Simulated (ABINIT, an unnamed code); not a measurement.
# Quasiparticle gap of BP (F-43m) in ABINIT, part 3 of 3

Wanted: ground state, empty states, screening and self-energy for BP (F-43m).

ABINIT 10.8.3.22 (patched build); PBE and many-body steps on it, plane waves. Known limits of the many-body steps: not at the basis limit.

So far. Step 4 (Empty states on the mesh, 6×6×6 mesh, 24 bands): On this mesh the gap is 1.347 eV. The earlier step found 1.280 eV, so this mesh misses an edge. Step 5 (Screening, 6×6×6 mesh, 20 bands, screening to 98 eV): Local fields lower ε∞ by 9 %.

## Step 6: Self-energy, 6×6×6 mesh, 20 bands, screening to 98 eV

The self-energy is evaluated for the states that the input lists, and the levels follow from it, in one-shot runs by the linearised quasiparticle equation.

This step: G0W0 on PBE, plane waves, norm-conserving pseudopotentials.

File run.abi:

```
acell 3*1.0 Angstrom
rprim 
  0.000000000000 2.269000000000 2.269000000000
  2.269000000000 0.000000000000 2.269000000000
  2.269000000000 2.269000000000 0.000000000000
ntypat 2
znucl 5 15
natom 2
typat 1 2
xred 
  0.000000000000 0.000000000000 0.000000000000
  0.250000000000 0.250000000000 0.250000000000
pp_dirpath "pseudos"
pseudos "B.upf, P.upf"
ecut 34
ngkpt 6 6 6
nshiftk 1
shiftk 0 0 0
kptopt 1
chksymbreak 0
istwfk *1
occopt 1
irdwfk 1
optdriver 4
nband 20
gwcalctyp 0
ecutsigx 34
symsigma 1
nkptgw 2
kptgw 
  0.0000000000 0.0000000000 0.0000000000
  0.5000000000 0.5000000000 0.0000000000
bdgw 
  2 7
  3 6
ecuteps 3.6
irdscr 1
ppmodel 1
indata_prefix "in"
outdata_prefix "out"
tmpdata_prefix "tmp"
```

Run with:

```sh
> abinit run.abi > log
```

Numbers of over 12 decimals in the logs are rounded to 6 here.

What it wrote:

```text
.Version 10.8.3.22 of ABINIT. v10.8.2 released Aug 2026.

 Symmetries : space group F-4 3 m (#216); Bravais cF (face-center cubic)
[... echo of the input left out ...]
== DATASET  1 ==================================================================
-   mpi_nproc: 1, omp_nthreads: -1 (-1 if OMP is not activated)

--- !DatasetInfo
iteration_state: {dtset: 1, }
dimensions: {natom: 2, nkpt: 16, mband: 20, nsppol: 1, nspinor: 1, nspden: 1, mpw: 1524, }
cutoff_energies: {ecut:  34.0, pawecutdg:  -1.0, }
electrons: {nelect:   8.00000000E+00, charge:   0.00000000E+00, occopt:   1.00000000E+00, tsmear:   1.00000000E-02, }

 SIGMA: Calculation of the GW corrections

 Based on a program developped by R.W. Godby, V. Olevano, G. Onida, and L. Reining.
 Incorporated in ABINIT by V. Olevano, G.-M. Rignanese, and M. Torrent.
.Using double precision arithmetic ; gwpc =  8

[... cell and pseudopotentials left out ...]
--------------------------------------------------------------------------------

 ==== K-mesh for the wavefunctions ====
 Number of points in the irreducible wedge :    16
[... list of points left out ...]
 Together with 24 symmetry operations and time-reversal symmetry
 yields   216 points in the full Brillouin Zone.

 ==== Q-mesh for screening function ====
 Number of points in the irreducible wedge :    16
[... list of points left out ...]
 Together with 24 symmetry operations and time-reversal symmetry
 yields   216 points in the full Brillouin Zone.

 vcoul_init : cutoff-mode = AUXILIARY_FUNCTION
 q-points for optical limit:   1
     1)      0.000010    0.000020    0.000030
 setmesh: FFT mesh size selected  =    32x   32x   32
          total number of points  =        32768

 Number of electrons calculated from density =    8.0000; Expected =    8.0000
 average of density, n =  0.050741
 r_s =    1.6757
 omega_plasma =   21.7288 [eV]

 === KS Band Gaps ===
  >>>> For spin  1
   Minimum direct gap =   3.4068 [eV], located at k-point      :   0.0000  0.0000  0.0000
   Fundamental gap    =   1.3473 [eV], Top of valence bands at :   0.0000  0.0000  0.0000
                                       Bottom of conduction at :   0.5000  0.5000  0.0000
 SIGMA fundamental parameters:
 PLASMON POLE MODEL  1
 number of plane-waves for SigmaX                 1459
 number of plane-waves for SigmaC and W             59
 number of plane-waves for wavefunctions          1459
 number of bands                                    20
 number of independent spin polarizations            1
 number of spinorial components                      1
 number of k-points in IBZ                          16
 number of q-points in IBZ                          16
 number of symmetry operations                      24
 number of k-points in BZ                          216
 number of q-points in BZ                          216
 number of frequencies for dSigma/dE                 9
 frequency step for dSigma/dE [eV]                0.25
 number of omega for Sigma on real axis              0
 max omega for Sigma on real axis  [eV]           0.00
 zcut for avoiding poles [eV]                     0.10

 EPSILON^-1 parameters (SCR file):
 dimension of the eps^-1 matrix on file             59
 dimension of the eps^-1 matrix used                59
 number of plane-waves for wavefunctions          1459
 number of bands                                    20
 number of q-points in IBZ                          16
 number of frequencies                               2
 number of real frequencies                          1
 number of imag frequencies                          1

 matrix elements of self-energy operator (all in [eV])

 Perturbative Calculation

--- !SelfEnergy_ee
iteration_state: {dtset: 1, }
kpoint     : [   0.000,    0.000,    0.000, ]
spin       : 1
KS_gap     :    3.407
QP_gap     :    4.257
Delta_QP_KS:    0.850
data: !SigmaeeData |
     Band     E0 <VxcDFT>   SigX SigC(E0)      Z dSigC/dE  Sig(E)    E-E0       E
        2   7.266 -13.300 -15.048   1.830   0.798  -0.253 -13.235   0.065   7.331
        3   7.266 -13.300 -15.048   1.830   0.798  -0.253 -13.235   0.065   7.331
        4   7.266 -13.300 -15.048   1.830   0.798  -0.253 -13.235   0.065   7.331
        5  10.672 -12.025  -7.238  -3.644   0.800  -0.251 -11.110   0.915  11.587
        6  10.672 -12.025  -7.238  -3.644   0.800  -0.251 -11.110   0.915  11.587
        7  10.672 -12.025  -7.238  -3.644   0.800  -0.251 -11.110   0.915  11.587

--- !SelfEnergy_ee
iteration_state: {dtset: 1, }
kpoint     : [   0.500,    0.500,    0.000, ]
spin       : 1
KS_gap     :    5.461
QP_gap     :    6.368
Delta_QP_KS:    0.907
data: !SigmaeeData |
     Band     E0 <VxcDFT>   SigX SigC(E0)      Z dSigC/dE  Sig(E)    E-E0       E
        3   3.152 -12.497 -15.992   3.166   0.776  -0.289 -12.752  -0.255   2.897
        4   3.152 -12.497 -15.992   3.166   0.776  -0.289 -12.752  -0.255   2.897
        5   8.613 -10.826  -6.523  -3.498   0.810  -0.234 -10.174   0.652   9.265
        6   8.933 -10.680  -6.271  -3.539   0.815  -0.227  -9.971   0.709   9.641

== END DATASET(S) ==============================================================
================================================================================

 -outvars: echo values of variables after computation  --------
           etotal      0.0000000000E+00
            nband          20
             nkpt          16
          spgroup         216
 [... the other variables as echoed above ...]

 Calculation completed.
```

Numbers from this step:

| Quantity | Value |
| --- | --- |
| G0W0 gap on the points computed | 1.934 eV |
| starting gap on the mesh | 1.347 eV |
| k of the valence top | 0, 0, 0 |
| k of the conduction bottom | 0.5, 0.5, 0 |
| Z at the valence top | 0.798 |
| Z at the conduction bottom | 0.81 |
| least direct G0W0 gap on the computed points | 4.256 eV |

The gap on the mesh goes from 1.35 eV to 1.93 eV, a correction of +0.59 eV. The start differs from the 1.28 eV found before because the two sample other k points.

Limits: finite bands, cutoff and mesh. v1 is the top filled band, c1 the lowest empty one. The levels before and after the correction (eV, zero at the valence-band top of each column):

```tsv
	conduction bottom	valence top
Kohn-Sham	1.35	0.00
G0W0	1.93	0.00
```

```tsv
	level	energy (eV)
Kohn-Sham	Γ v3-v1	0.000
Kohn-Sham	Γ c1-c3	3.407
Kohn-Sham	(0.5 0.5 0) v2-v1	-4.114
Kohn-Sham	(0.5 0.5 0) c1	1.347
Kohn-Sham	(0.5 0.5 0) c2	1.667
G0W0	Γ v3-v1	0.000
G0W0	Γ c1-c3	4.256
G0W0	(0.5 0.5 0) v2-v1	-4.434
G0W0	(0.5 0.5 0) c1	1.934
G0W0	(0.5 0.5 0) c2	2.310
```

## Step 8: Summary of results

| Quantity | Value |
| --- | --- |
| PBE gap | 1.26 eV, indirect |
| G0W0 gap on the mesh | 1.93 eV |
| G0W0 gap over the zone (rigid shift) | 1.85 eV |
| GW settings | 6×6×6 mesh, 20 bands, screening to 98 eV, Godby-Needs plasmon pole |
| known limits | not at the basis limit |

In words: G0W0 moves the gap on the mesh from 1.35 eV to 1.93 eV (+0.59 eV), with Z of 0.80 and 0.81 at the edges. The mesh misses the band edges by 0.09 eV in all; a rigid shift gives 1.85 eV for the zone. Local fields lower the RPA ε∞ on this mesh from 10.64 to 9.71. Only 2 of the mesh's irreducible points were corrected, so a valley elsewhere could overtake. The dearest step here is «screening». Bands and cutoff are finite, so the gap is not at the basis limit. The miss can reach some tenths of an eV and take either sign; the mesh is an error of its own. In the G0W0 run levels were corrected at 2 k points alone, so a gap called «on the mesh» is the least over those, and an edge elsewhere would be missed. A denser mesh or path gives a starting gap of 1.26 eV: the GW mesh misses a band edge, so its gaps are not the fundamental one.

[Paths, hosts, dates, memory and timing lines, banners, echoed tables and standing remarks are left out of the program output.]

[Logs are printed without paths, hosts, clocks, repeated set-up lines and the standing remarks that a program may print on its own settings, such as how far it seeks lower states.]

[Runs of the session that timed out or met a known fault of the program may be left out.]

[Hosts, paths, dates, database ids (printed as entryN), source tags and the programs' standing remarks are cut or masked in the printed files.]

[G0W0 gaps are taken among the corrected bands and points alone; a level outside them can change the order at an edge.]

[Where the unnamed code stands beside ABINIT at settings called matched, ABINIT's density can come from a denser mesh and the files from another edition; pairs whose starting gaps differed by over 0.03 eV were left out, so agreement reads better than it is.]
